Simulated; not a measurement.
# V_Ti in TiO2 (I4_1/amd): charge-transition levels and formation energies

Wanted: the transition levels of a vacancy in TiO2 (I4_1/amd), from a cell of 48 host atoms with 1 Ti taken out.

Method: place-levels on LDA runs: charge-transition levels and formation energies with image-charge correction and potential alignment at the atomic sites.

**Measured values to reproduce.**

“Part I: determination of a structure/property transformation mechanism responsible for changes in the point of zero change of anatase titania with decreasing particle size” (2024, pmc:11477903) reports for TiO2, anatase, by UV-VIS-NIR reflection spectroscopy (commercial powder, mean particle diameter 143 nm, hand pressed, 300 K): band gap (indirect optical gap from reflection cut-off wavelength, 143 nm …) 3.261 eV [Gap from reflection cut-off wavelength, not a Tauc fit; hand-pressed powder; same powder …].

Most raw output is cut from this account.

## (1) Set-up

The cell holds 47 atoms: 15 Ti and 32 O. Its edges and angles: a = 7.478 Å, b = 7.478 Å, c = 9.458 Å, α = 90.0°, β = 90.0°, γ = 90.0°. It derives from TiO2 (space group I4_1/amd). Nearest the centre at fractional (0.750, 0.250, 0.500): O28 at 1.91 Å, O5 at 1.91 Å, O45 at 1.91 Å, O33 at 1.91 Å, O31 at 1.97 Å, O35 at 1.97 Å, Ti27 at 3.01 Å, Ti3 at 3.01 Å.

Coordinates:

```xyz
47
Lattice="7.4781 0.0000 0.0000 0.0000 7.4781 0.0000 0.0000 0.0000 9.4576" Properties=species:S:1:pos:R:3 pbc="T T T"
Ti    0.0000    0.0000    0.0000
Ti    1.8695    1.8695    4.7288
Ti    0.0000    1.8695    2.3644
Ti    1.8695    0.0000    7.0932
O     0.0000    1.8695    4.3311
O     1.8695    0.0000    9.0599
O     0.0000    0.0000    1.9667
O     1.8695    1.8695    6.6955
O     0.0000    1.8695    0.3977
O     1.8695    0.0000    5.1265
O     0.0000    0.0000    7.4909
O     1.8695    1.8695    2.7621
Ti    0.0000    3.7390    0.0000
Ti    1.8695    5.6085    4.7288
Ti    0.0000    5.6085    2.3644
Ti    1.8695    3.7390    7.0932
O     0.0000    5.6085    4.3311
O     1.8695    3.7390    9.0599
O     0.0000    3.7390    1.9667
O     1.8695    5.6085    6.6955
O     0.0000    5.6085    0.3977
O     1.8695    3.7390    5.1265
O     0.0000    3.7390    7.4909
O     1.8695    5.6085    2.7621
Ti    3.7390    0.0000    0.0000
Ti    3.7390    1.8695    2.3644
Ti    5.6085    0.0000    7.0932
O     3.7390    1.8695    4.3311
O     5.6085    0.0000    9.0599
O     3.7390    0.0000    1.9667
O     5.6085    1.8695    6.6955
O     3.7390    1.8695    0.3977
O     5.6085    0.0000    5.1265
O     3.7390    0.0000    7.4909
O     5.6085    1.8695    2.7621
Ti    3.7390    3.7390    0.0000
Ti    5.6085    5.6085    4.7288
Ti    3.7390    5.6085    2.3644
Ti    5.6085    3.7390    7.0932
O     3.7390    5.6085    4.3311
O     5.6085    3.7390    9.0599
O     3.7390    3.7390    1.9667
O     5.6085    5.6085    6.6955
O     3.7390    5.6085    0.3977
O     5.6085    3.7390    5.1265
O     3.7390    3.7390    7.4909
O     5.6085    5.6085    2.7621
```

Known beforehand: the electronic dielectric constant, (6.87, 6.87, 6.27), and the static one, (53.34, 53.34, 27.44), computed on the host (DFPT, LDA).

The cell's shortest repeat is 7.5 Å.

## (2) The runs of each charge state

Levels follow from differences of total energies between charge states, each relaxed by itself.

Each atom starts 0.05 Å or so off its site in a random direction: a symmetric start keeps its symmetry, and would miss off-centre moves and Jahn–Teller distortions. Forces are taken at one point at (¼, ¼, ¼). The cell holds 4 electrons more than the neutral one, with a uniform background that keeps it neutral on the whole.

One state's input; the others differ in charge, spin, start and seed, and in occupations where the table says so.

File qm4.relax/input.yaml:

```yaml
crystal:
  lattice:
    - [3.73903267, 0.0, 0.0]
    - [0.0, 3.73903267, 0.0]
    - [0.0, 0.0, 9.45758532]
  atoms:
    - { symbol: Ti, position: [0.0, 0.0, 0.0] }
    - { symbol: Ti, position: [0.5, 0.5, 0.5] }
    - { symbol: Ti, position: [0.0, 0.5, 0.25] }
    - { symbol: Ti, position: [0.5, 0.0, 0.75] }
    - { symbol: O, position: [0.0, 0.5, 0.45794644] }
    - { symbol: O, position: [0.5, 0.0, 0.95794644] }
    - { symbol: O, position: [0.0, 0.0, 0.20794644] }
    - { symbol: O, position: [0.5, 0.5, 0.70794644] }
    - { symbol: O, position: [0.0, 0.5, 0.04205356] }
    - { symbol: O, position: [0.5, 0.0, 0.54205356] }
    - { symbol: O, position: [0.0, 0.0, 0.79205356] }
    - { symbol: O, position: [0.5, 0.5, 0.29205356] }
  supercell: [2, 2, 1]
  defects: [{ vacancy: 25 }]
total_charge: -4
basis:
  ecutwfc: 420
  xc_grid: 2
hamiltonian:
  xc: lda
kpoints:
  mp_grid: { grid: [1, 1, 1], shift: [0.25, 0.25, 0.25] }
scf:
  occupations: { method: fixed }
  max_iter: 100
output:
  forces: true
  charged_corrections:
    epsilon: [6.87, 6.87, 6.27]
    static_epsilon: [53.34, 53.34, 27.44]
relax:
  f_tol: 0.02
  max_steps: 80
  random_displacement: { amplitude: 0.05, seed: 8662 }
checkpoint:
  write: "../qm4.relax.run"
  compress: false
  write_wavefunctions: true
  write_every: 100000
```

Launch:

```
$ dft run input.yaml --threads 4 --pin off --max-ram 6594MiB --backend cpu --events-out ev --progress --plain --runs-dir out
```

The run of this state that the levels use, under LDA:

File qm4.point/input.yaml:

```yaml
crystal:
  checkpoint: "../qm4.relax.run"
  host: checkpoint
total_charge: -4
basis:
  ecutwfc: 420
  xc_grid: 2
hamiltonian:
  xc: lda
kpoints:
  mp_grid: { grid: [1, 1, 1], shift: [0.25, 0.25, 0.25] }
scf:
  occupations: { method: fixed }
  max_iter: 100
output:
  forces: true
  eigenvalues: true
  charged_corrections:
    epsilon: [6.87, 6.87, 6.27]
    static_epsilon: [53.34, 53.34, 27.44]
    defect_position: [0.75, 0.25, 0.5]
  eigenstates: { localisation: true }
  populations: true
checkpoint:
  write: "../qm4.point.run"
  compress: false
  write_wavefunctions: false
  write_every: 100000
```

Relaxations under LDA at one point at (¼, ¼, ¼); times on 4 threads of Arm Neoverse V2, shared host:

```tsv
charge	moment (μB)	occupations	outcome	steps	largest displacement against the far atoms (Å)	time
−4	0	fixed	converged	7	0.42	35 s
−3	1	fixed	converged	10	0.44	2.1 min
−2	0	fixed	converged	12	0.45	72 s
−2	2	fixed	converged	11	0.45	2.4 min
−1	1	fixed	converged	14	0.50	3.8 min
−1	3	fixed	converged	14	0.38	2.8 min
0	0	fixed	converged	14	0.49	90 s
0	2	fixed	converged	20	0.49	4.8 min
```

Single points under LDA at one point at (¼, ¼, ¼); times on 4 threads of Arm Neoverse V2, shared host:

```tsv
charge	moment (μB)	occupations	outcome	time
−4	0	fixed	converged	9.9 s
−3	1	fixed	converged	27 s
−2	0	fixed	converged	11 s
−2	2	fixed	converged	31 s
−1	1	fixed	converged	33 s
−1	3	fixed	converged	27 s
0	0	fixed	converged	11 s
0	2	fixed	converged	34 s
```

Distances (Å) from the ideal centre to the nearest atoms after relaxation with LDA:

```tsv
charge	moment (μB)	1.	2.	3.	4.	5.	6.
−4	0	O 1.96	O 1.96	O 1.96	O 1.96	O 2.39	O 2.39
−3	1	O 1.95	O 1.96	O 1.96	O 1.96	O 2.40	O 2.40
−2	0	O 1.95	O 1.95	O 1.97	O 1.97	O 2.41	O 2.42
−2	2	O 1.95	O 1.95	O 1.96	O 1.96	O 2.42	O 2.42
−1	1	O 1.96	O 1.96	O 1.96	O 1.96	O 2.45	O 2.47
−1	3	O 1.93	O 1.94	O 1.97	O 1.98	O 2.33	O 2.35
0	0	O 1.95	O 1.95	O 1.97	O 1.97	O 2.45	O 2.46
0	2	O 1.92	O 1.95	O 1.96	O 2.18	O 2.31	O 2.46
```

## (3) place-levels, LDA

A charged cell interacts with its images and the background, and its potential has another zero than the host's. place-levels removes the first by a point-charge model, screened by the static dielectric constant since the ions have relaxed around the charge, and the second by comparing potentials at atoms far from the defect.

The host is a run of the defect-free crystal in the same cutoffs, grids and k-points, so that basis and sampling errors cancel in part in the differences. The host is run in a cell of 12 atoms on a matching mesh. Its band edges are searched through the zone by a band path, so the gap is smaller than, or equal to, that on the mesh. Chemical potentials are energies per atom of Ti (hcp), run with the same functional and cutoff.

File levels.point.yaml:

```yaml
host:
  run: host.point.run
states: [qm4.point.run, qm3_M1.point.run, qm2.point.run, qm2_M2.point.run, qm1_M1.point.run, qm1_M3.point.run, q0.point.run, q0_M2.point.run]
geometry_from:
  qm4.point.run: qm4.relax.run
  qm3_M1.point.run: qm3_M1.relax.run
  qm2.point.run: qm2.relax.run
  qm2_M2.point.run: qm2_M2.relax.run
  qm1_M1.point.run: qm1_M1.relax.run
  qm1_M3.point.run: qm1_M3.relax.run
  q0.point.run: q0.relax.run
  q0_M2.point.run: q0_M2.relax.run
  host.point.run: host.relax.run
chemical_potentials:
  Ti:
    energy: -2450.301188
    dataset: "<sha256 of the dataset>"
```

Launch:

```
$ dft place-levels levels.point.yaml -- --threads 4 --pin off --max-ram 6594MiB
```

Wall time 0.33 s (4 threads of Arm Neoverse V2, shared host).

Under LDA the gap is 2.09 eV, (0/−1) 0.04, (−1/−2) 0.03, (−2/−3) 0.04, (−3/−4) 0.07 eV; the steps are inverted, so the lowest state changes at (0/−2) 0.04 eV.

Levels between the charges placed, in eV above the valence top:

```tsv
	gap (eV)	(0/−1)	(−1/−2)	(−2/−3)	(−3/−4)
LDA	2.09	0.04	0.03	0.04	0.07
```

Corrections by state:

```tsv
charge	moment (μB)	image terms and alignment (eV)	band filling (eV)	ε used	over the lowest of its charge, as the program ranks them, band filling apart (eV)
0	2.0	0.000	-	-	0.000
−1	3.0	0.712	-	principal values (27.44, 53.34, 53.34)	0.000
−2	2.0	1.421	-	principal values (27.44, 53.34, 53.34)	0.000
−3	1.0	2.011	-	principal values (27.44, 53.34, 53.34)	0.000
−4	0.0	2.538	-	principal values (27.44, 53.34, 53.34)	0.000
0	0.0	0.000	-	-	0.096
−1	1.0	0.758	-	principal values (27.44, 53.34, 53.34)	0.039
−2	0.0	1.429	-	principal values (27.44, 53.34, 53.34)	0.056
```

From the program's caveats on the states, each cut to its opening words:

- charge 0 (2 μB): its alignment with the host at atomic sites is doubtful: the mean over the far sites moves by +0.0761 eV from their farther parts to their nearer, more than [...]
- charge 0 (2 μB): its moments differ from the host's by 3.1 Bohr magnetons in all (their sizes sum to 3.1), and by over 0.25 at 2 of the sites, 1 far from the defect: check that [...]
- charge 0 (2 μB): its displacements don't fall off away from the defect: farther atoms stand 0.064 Å off the host's places
- charge 0 (2 μB), −1 (3 μB), −2 (2 μB): it set out from the moments of a save, which an earlier run chose
- charge −1 (3 μB), −2 (2 μB), −3 (1 μB), −4, −1 (1 μB), −2: how wide its charge is, is not read beside other atoms or cores, and a band state would take no correction
- charge −1 (3 μB): its displacements don't fall off away from the defect: farther atoms stand 0.051 Å off the host's places
- charge −2 (2 μB), −3 (1 μB): its displacements don't fall off away from the defect: farther atoms stand 0.045 Å off the host's places
- charge −3 (1 μB): its alignment with the host at atomic sites is doubtful: the mean over the far sites moves by -0.0604 eV from their farther parts to their nearer, more than [...]
- charge −4: its alignment with the host at atomic sites is doubtful: the mean over the far sites moves by -0.1397 eV from their farther parts to their nearer, more than [...]
- charge −4: its displacements don't fall off away from the defect: farther atoms stand 0.056 Å off the host's places
- charge 0: its displacements don't fall off away from the defect: farther atoms stand 0.052 Å off the host's places
- charge −1 (1 μB): its displacements don't fall off away from the defect: farther atoms stand 0.055 Å off the host's places
- charge −2: its displacements don't fall off away from the defect: farther atoms stand 0.048 Å off the host's places

The host's formation energy from the elements is -3.409 eV per atom; it sets how far the chemical potentials can move.

Limit set by the element alone; other compounds of these elements are not counted. Chemical potentials from the elements' reference states: O 0.00 eV, Ti -10.23 eV. Formation energies (O-rich), with the Fermi level at the valence top and at the conduction bottom (gap 2.09 eV):

```tsv
charge	at valence top (eV)	at conduction bottom (eV)	correction included (eV)
0	6.40	6.40	0.00
−1	6.44	4.36	0.71
−2	6.47	2.30	1.42
−3	6.51	0.25	2.01
−4	6.58	-1.77	2.54
```

(Fermi level (eV), lowest formation energy (eV)): (0.00, 6.40), (0.19, 5.82), (0.38, 5.07), (0.57, 4.31), (0.76, 3.55), (0.95, 2.79), (1.14, 2.02), (1.33, 1.26), (1.52, 0.51), (1.71, -0.25), (1.90, -1.01), (2.09, -1.77)

Limit set by the element alone; other compounds of these elements are not counted. Chemical potentials from the elements' reference states: Ti 0.00 eV, O -5.11 eV. Formation energy by charge state (Ti-rich; gap 2.09 eV):

```tsv
charge	at valence top (eV)	at conduction bottom (eV)	correction included (eV)
0	16.63	16.63	0.00
−1	16.67	14.58	0.71
−2	16.70	12.53	1.42
−3	16.74	10.48	2.01
−4	16.81	8.46	2.54
```

| Fermi level (eV) | lowest formation energy (eV) |
| --- | --- |
| 0.00 | 16.63 |
| 0.19 | 16.05 |
| 0.38 | 15.29 |
| 0.57 | 14.53 |
| 0.76 | 13.78 |
| 0.95 | 13.02 |
| 1.14 | 12.25 |
| 1.33 | 11.49 |
| 1.52 | 10.73 |
| 1.71 | 9.98 |
| 1.90 | 9.22 |
| 2.09 | 8.46 |

## (4) place-levels, PBE

PBE on the same structure is run to see how far the result rests on the functional, though not on the errors that semilocal functionals share.

qm4.pbe/input.yaml, as its differences from qm4.point/input.yaml of step 2:

```diff
@@ -8,3 +8,3 @@
 hamiltonian:
-  xc: lda
+  xc: pbe
 kpoints:
@@ -12,3 +12,3 @@
 scf:
-  occupations: { method: fixed }
+  occupations: { method: fermi_dirac, width: 0.01 }
   max_iter: 100
@@ -24,3 +24,4 @@
 checkpoint:
-  write: "../qm4.point.run"
+  read: "../qm4.relax.run"
+  write: "../qm4.pbe.run"
   compress: false
```

Elapsed: 9.7 s, on 4 threads; peak memory 0.93 GiB; 36 s of CPU time.

File levels.pbe.yaml:

```yaml
host:
  run: host.pbe.run
states: [qm4.pbe.run, qm3_M1.pbe.run, qm2.pbe.run, qm2_M2.pbe.run, qm1_M1.pbe.run, qm1_M3.pbe.run, q0.pbe.run, q0_M2.pbe.run]
geometry_from:
  qm4.pbe.run: qm4.relax.run
  qm3_M1.pbe.run: qm3_M1.relax.run
  qm2.pbe.run: qm2.relax.run
  qm2_M2.pbe.run: qm2_M2.relax.run
  qm1_M1.pbe.run: qm1_M1.relax.run
  qm1_M3.pbe.run: qm1_M3.relax.run
  q0.pbe.run: q0.relax.run
  q0_M2.pbe.run: q0_M2.relax.run
  host.pbe.run: host.relax.run
chemical_potentials:
  Ti:
    energy: -2499.666776
    dataset: "<sha256 of the dataset>"
```

Launch:

```
$ dft place-levels levels.pbe.yaml -- --threads 4 --pin off --max-ram 6594MiB
```

The job ended after 0.36 s (4 threads).

Under PBE the gap is 2.20 eV, (0/−1) 0.01, (−1/−2) 0.08, (−2/−3) 0.08, (−3/−4) 0.09 eV; the stage before (LDA) gave a gap of 2.09 eV and levels within 0.05 eV of these.

## (5) What a wrong or other choice does

The levels are placed again with one choice changed, to see how much they rest on it.

levels.try0.yaml is levels.point.yaml with these lines changed:

```diff
+epsilon: 1.0001
+static_epsilon: 1.0001
```

Launch:

```
$ dft place-levels levels.try0.yaml -- --threads 4 --pin off --max-ram 6594MiB
```

It took 0.34 s on 4 threads of Arm Neoverse V2, shared host.

The change: no screening of the image charge.

Levels in eV above the valence top; the changed ones are not the defect's:

```tsv
	gap (eV)	(0/−1)	(−1/−2)	(−2/−3)	(−3/−4)
changed	2.09	1.75	2.09	2.09	2.09
as set up	2.09	0.04	0.03	0.04	0.07
```

The largest shift is 2.06 eV, band-filling terms included.

## (6) A changed set-up

A choice is tested by changing it alone.

levels.try1.yaml is levels.point.yaml with these lines changed:

```diff
+epsilon: 8.86
+static_epsilon: 56.84
```

Launch:

```
$ dft place-levels levels.try1.yaml -- --threads 4 --pin off --max-ram 6594MiB
```

Run time: 0.36 s. Hardware: 4 threads of Arm Neoverse V2, shared host.

The change: single dielectric constants in place of the tensors, a third over their means.

Levels in eV above the valence top; the changed ones are not the defect's:

```tsv
	gap (eV)	(0/−1)	(−1/−2)	(−2/−3)	(−3/−4)
changed	2.09	0.04	0.02	0.02	0.05
as set up	2.09	0.04	0.03	0.04	0.07
```

The largest shift is 0.02 eV.

## (7) Side by side

Levels between neighbouring charges, in eV above each run's own valence top:

```tsv
	gap (eV)	(0/−1)	(−1/−2)	(−2/−3)	(−3/−4)	CPU time a state at this stage (restarts are quicker than cold starts)
LDA, (¼, ¼, ¼)	2.09	0.04	0.03	0.04	0.07	88 s
PBE on LDA structures, (¼, ¼, ¼)	2.20	0.01	0.08	0.08	0.09	88 s
```

## (8) Outcome

```
gap of the host                                                          : 2.09 eV (LDA)
level (0/minus 1)                                                        : 0.04 eV above the valence top, not a change between lowest states
level (minus 1/minus 2)                                                  : 0.03 eV above the valence top, not a change between lowest states
level (minus 2/minus 3)                                                  : 0.04 eV above the valence top
level (minus 3/minus 4)                                                  : 0.07 eV above the valence top
level (0/minus 2)                                                        : 0.04 eV above the valence top
lowest of the charges placed, just above the valence top (0.02 eV)       : 0
lowest of the charges placed, just below the conduction bottom (0.02 eV) : −4
lowest formation energy at mid-gap of the charges run, O-rich            : 2.41 eV
lowest formation energy at mid-gap of the charges run, Ti-rich           : 12.63 eV
```

What this shows: Of the charges placed (−4, −3, −2, −1 and 0), the lowest changes at 0.04 eV (0/−2), 0.04 eV (−2/−3) and 0.07 eV (−3/−4) above the valence top, in a gap of 2.09 eV. (0/−2), (−2/−3) and (−3/−4) lie nearer to a band edge than the share of the finite-size correction in them (0.71, 0.59 and 0.53 eV), and that correction holds for a localised charge alone. (0/−2) passes over charge −1, which lies 0.00 eV above the two there; a lower structure or spin state of it, if missed, would change that. (0/−1), (−1/−2), (−2/−3) and (−3/−4) lie 0.04, 0.03, 0.04 and 0.07 eV from a band edge, less than the doubt on such levels. Charges above 0 and below −4 were not placed, so these runs say nothing of levels that involve them. States placed: 0 at 2 μB and 0 μB; −1 at 3 μB and 1 μB; −2 at 2 μB and 0 μB; −3 at 1 μB; −4 at 0 μB. Other spin states or structures, where not listed, weren't placed. Corrections reach 2.5 eV, so the cell is small for these charges and their levels are rough. The program doubts the alignment of potentials for at least one state, a sign that the cell is small. What this leaves open: one k-point off the zone centre stands for the whole zone; the images are only 7.5 Å apart; LDA makes the gap too small and tends to spread out bound carriers; where a gas molecule sets a chemical potential or the host's formation energy, its binding is uncorrected.

Comparison with the measured values:

```
                             quantity  measured              LDA              PBE
band gap (least gap of the host) (eV)     3.261  2.09 (-1.17 eV)  2.20 (-1.06 eV)
```

Measured values from pmc:11477903 (2024).

**Verdict.** For the band gap, of the levels listed nearest comes PBE (-1.06 eV, a clear miss) and farthest LDA (-1.17 eV, a clear miss). Local and semilocal functionals usually give gaps below the measured ones. An optical gap can lie under the band gap by the exciton's binding. Zero-point and thermal motion shift the measured gap.

[Logs are printed without paths, hosts, clocks, repeated set-up lines and the standing remarks that a program may print on its own settings, such as how far it seeks lower states.]

[Hosts, paths, dates, database ids (printed as entryN), source tags and the programs' standing remarks are cut or masked in the printed files.]

[Where a table of states has a column of steps, it counts the stored structures, which are thinned; the runs took as many ionic steps or more.]

[A defect's name tells the site on which it was built; relaxed atoms can leave that site.]

[For some hosts the program warned that the k-mesh of the response run may be too coarse for force constants and the static dielectric constant; such warnings are not shown here.]
